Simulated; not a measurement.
# Pa (I4/mmm, 1 atom in the cell): phonon inputs changed, part 2 of 2

Wanted: the effect of changed and faulty phonon settings on Pa (I4/mmm, 1 atom in the cell).

DFT PBEsol, scalar-relativistic, plane waves, PAW.

So far, highest frequency on the path or at a solved wavevector (cm⁻¹): step 2 (the dispersion) 119.

### Step 4. Test: a typed displacement of 0.01 Å

The change under test: a typed displacement of 0.01 Å. A short step drowns in force noise and a long one picks up anharmonic terms. Against the base run the input also has finite displacements, to which this key belongs, in place of linear response, in a 2×2×2 supercell.

input.yaml

```yaml
crystal:
  lattice:
    - [-1.974970937, 1.974970937, 1.5986182309]
    - [1.974970937, -1.974970937, 1.5986182309]
    - [1.974970937, 1.974970937, -1.5986182309]
  atoms:
    - { symbol: Pa, position: [0.0, 0.0, 0.0] }
kpoints:
  mp_grid: { grid: [16, 16, 16] }
hamiltonian:
  xc: pbesol
scf:
  occupations: { method: methfessel_paxton, width: 0.2 }
output:
  eigenvalues: true
phonons:
  method: fd
  supercell: [2, 2, 2]
  temperatures: { t_max: 400, t_step: 50 }
  qpath:
    path:
      - [[0.0, 0.0, 0.0], [0.0, 0.0, 0.5], [-0.5, 0.5, 0.5], [0.0, 0.0, 0.0], [0.41379782, 0.41379782, -0.41379782]]
      - [[-0.41379782, 0.58620218, 0.41379782], [-0.5, 0.5, 0.5]]
      - [[0.0, 0.0, 0.5], [0.25, 0.25, 0.25], [0.0, 0.5, 0.0], [0.0, 0.0, 0.0]]
    npoints: 10
  amplitude: 0.01
```

Launch:

```
$ dft run input.yaml --threads 8 --pin off --max-ram 16384MiB --backend cpu --events-out ev --progress --plain --runs-dir out
```

Numbers of over 12 decimals in the logs are rounded to 6 here.

The program printed:

```text
[...]
Crystal: 8 atoms, lattice volume = 199.534 Å³
Basis set: ecut = 420 eV, 3903 PW (Γ), exchange–correlation on 90×90×90 points (8 copies of the dense FFT grid, shifted against one another)
Bands: 88, of which v1, the nominal top of the filled ones, is band 52 counted from 1 (51 counted from 0)
Symmetry: 128 space group operations
k-points: 59 of 512
[...]
SCF iter   1: F=—  HF=-107734.859055 eV  |F-HF|=—  |Δ(HF+E_count)|=         —  Δρ=2.67e-7  dr2=1.04e-10  ethr=9.62e-12  ⟨swp⟩=3.0  Hψ=13100  notcnv=0
[...]
SCF iter   2: F=-107734.859055 eV  HF=-107734.859055 eV  |F-HF|=5.82e-11  |Δ(HF+E_count)|=  1.46e-11  S|Δr|=    0.00e0  Δρ=1.58e-7  dr2=3.69e-11  ethr=1.00e-12  ⟨swp⟩=3.0  Hψ=9769  notcnv=0
SCF 1 converged in 2 iterations: F = -107734.859055 eV  dr2 = 3.69e-11
[...]
Symmetry: 2 space group operations
k-points: 150 of 512 (time reversal used)
iter 1 solved again at ethr=2.70e-6 eV; its pass at ethr=3.10e-3 eV (dr2=2.81e-3 eV) is discarded
[...]
SCF iter   7: F=-107734.858813 eV  HF=-107734.858813 eV  |F-HF|=1.46e-11  |Δ(HF+E_count)|=  2.47e-10  S|Δr|=    0.00e0  Δρ=1.26e-7  dr2=5.95e-11  ethr=1.00e-12  ⟨swp⟩=3.9  Hψ=45011  notcnv=0
SCF 2 converged in 7 iterations: F = -107734.858813 eV  dr2 = 5.95e-11
[...]
SCF converged after 2 iterations
[...]
Free energy (F): -107734.859055 eV
[...]
Internal energy: -107734.856107 eV  (E = F + TS)
E sigma→0 (E₀):  -107734.858318 eV
Entropy (-TS):   -0.002947 eV (-0.368 meV/atom)
Fermi energy:    19.924580 eV
[...]
--- Band table (eV; the first three rows and the last of 59) ---
  k-point 0: bands = [... 48 lower, 19.5690, 19.6474, 20.0008, 20.0008, 20.0008, 20.0008, 20.1249, 20.1249, ... 32 higher]
  k-point 1: bands = [... 48 lower, 19.5625, 19.9033, 19.9715, 19.9715, 19.9715, 19.9715, 20.0040, 20.1143, ... 32 higher]
  k-point 2: bands = [... 48 lower, 19.5445, 19.6036, 19.9030, 19.9030, 19.9030, 19.9030, 20.0681, 20.2220, ... 32 higher]
  k-point 58: bands = [... 48 lower, 19.8147, 19.8147, 19.8927, 19.8927, 19.8927, 19.8927, 20.1168, 20.1168, ... 32 higher]
--- Phonons: 1 displaced member + reference (amplitude 0.01 Å, Σ member SCF iterations 7) ---
  symmetry images taken by strict's conditions (phonons.symmetry_images: auto; settled by no image being taken that strict refuses)
  ASR residual: 1.943e-4 → 0.000e0 eV/Å²; symmetrization residual: 2.368e-5 eV/Å²
  largest component of a force at the reference: 1.2e-29 eV/Å
  ASR residual per site (eV/Å²): 1.94e-4
  Γ frequencies (cm⁻¹): 0.00 0.00 0.00
[...]
```

Elapsed: 17 s, on 8 threads of Intel Xeon 6975P-C (Granite Rapids), shared host; peak memory 2.7 GiB.

This step gave:

```yaml
atoms_in_the_supercell: 8
sum_rule_residual_before_enforcement: 1.94e-4 eV/Å²
mean_frequency: 71.6 cm⁻¹
```

With no gap, or one that is small against the smearing, the frequencies hang on the k mesh and the smearing, most of all near Kohn anomalies.

### Step 5. Test: a typed displacement of 0.03 Å

The change under test: a typed displacement of 0.03 Å. A short step drowns in force noise and a long one picks up anharmonic terms. Against the base run the input also has finite displacements, to which this key belongs, in place of linear response, in a 2×2×2 supercell.

Changes to input.yaml since step 4:

```diff
@@ -25,2 +25,2 @@
     npoints: 10
-  amplitude: 0.01
+  amplitude: 0.03
```

The program printed:

```text
[...]
Crystal: 8 atoms, lattice volume = 199.534 Å³
Basis set: ecut = 420 eV, 3903 PW (Γ), exchange–correlation on 90×90×90 points (8 copies of the dense FFT grid, shifted against one another)
Bands: 88, of which v1, the nominal top of the filled ones, is band 52 counted from 1 (51 counted from 0)
Symmetry: 128 space group operations
k-points: 59 of 512
[...]
SCF iter   1: F=—  HF=-107734.859055 eV  |F-HF|=—  |Δ(HF+E_count)|=         —  Δρ=2.67e-7  dr2=1.04e-10  ethr=9.62e-12  ⟨swp⟩=3.0  Hψ=13100  notcnv=0
[...]
SCF iter   2: F=-107734.859055 eV  HF=-107734.859055 eV  |F-HF|=5.82e-11  |Δ(HF+E_count)|=  1.46e-11  S|Δr|=    0.00e0  Δρ=1.58e-7  dr2=3.69e-11  ethr=1.00e-12  ⟨swp⟩=3.0  Hψ=9769  notcnv=0
SCF 1 converged in 2 iterations: F = -107734.859055 eV  dr2 = 3.69e-11
[...]
Symmetry: 2 space group operations
k-points: 150 of 512 (time reversal used)
[...]
SCF iter   8: F=-107734.856880 eV  HF=-107734.856880 eV  |F-HF|=5.82e-11  |Δ(HF+E_count)|=  7.28e-11  S|Δr|=    0.00e0  Δρ=8.65e-8  dr2=2.15e-11  ethr=1.00e-12  ⟨swp⟩=5.2  Hψ=39452  notcnv=0
SCF 2 converged in 8 iterations: F = -107734.856880 eV  dr2 = 2.15e-11
[...]
SCF converged after 2 iterations
[...]
Free energy (F): -107734.859055 eV
[...]
Internal energy: -107734.856107 eV  (E = F + TS)
E sigma→0 (E₀):  -107734.858318 eV
Entropy (-TS):   -0.002947 eV (-0.368 meV/atom)
Fermi energy:    19.924580 eV
[...]
--- Band table (eV; the first three rows and the last of 59) ---
  k-point 0: bands = [... 48 lower, 19.5690, 19.6474, 20.0008, 20.0008, 20.0008, 20.0008, 20.1249, 20.1249, ... 32 higher]
  k-point 1: bands = [... 48 lower, 19.5625, 19.9033, 19.9715, 19.9715, 19.9715, 19.9715, 20.0040, 20.1143, ... 32 higher]
  k-point 2: bands = [... 48 lower, 19.5445, 19.6036, 19.9030, 19.9030, 19.9030, 19.9030, 20.0681, 20.2220, ... 32 higher]
  k-point 58: bands = [... 48 lower, 19.8147, 19.8147, 19.8927, 19.8927, 19.8927, 19.8927, 20.1168, 20.1168, ... 32 higher]
[...]
ASR residual: 1.385e-4 → 0.000e0 eV/Å²; symmetrization residual: 3.439e-4 eV/Å²
  largest component of a force at the reference: 1.2e-29 eV/Å
  ASR residual per site (eV/Å²): 1.38e-4
  Γ frequencies (cm⁻¹): 0.00 0.00 0.00
[...]
```

Elapsed: 17 s, on 8 threads; peak memory 2.7 GiB; 2.1 min of CPU time.

Numbers from this step:

```yaml
sum_rule_residual_before_enforcement: 1.38e-4 eV/Å²
highest_frequency_on_the_path_or_at_a_solved_wavevector: 119.1 cm⁻¹
mean_frequency: 71.5 cm⁻¹
```

With no gap, or one that is small against the smearing, the frequencies hang on the k mesh and the smearing, most of all near Kohn anomalies.

### Step 6. Results

```json
{"highest frequency, base (4×4×4)": "119 cm⁻¹", "highest frequency, a typed displacement of 0.01 Å (2×2×2)": "119 cm⁻¹", "highest frequency, a typed displacement of 0.03 Å (2×2×2)": "119 cm⁻¹"}
```

With a key typed from memory the run was refused at the start: a misspelt key. The volume was held at that of the database entry and not relaxed, so the modes belong to a cell under -6.10 GPa at this level. With no gap, or one that is small against the smearing, the frequencies hang on the k mesh and the smearing, most of all near Kohn anomalies. Spin-orbit coupling is left out, which can matter for the heavy elements here. These are harmonic frequencies at zero temperature: anharmonic shifts, linewidths and thermal expansion are left out.

[Logs are printed without paths, hosts, clocks, repeated set-up lines and the standing remarks that a program may print on its own settings, such as how far it seeks lower states.]

[Hosts, paths, dates, database ids (printed as entryN), source tags and the programs' standing remarks are cut or masked in the printed files.]
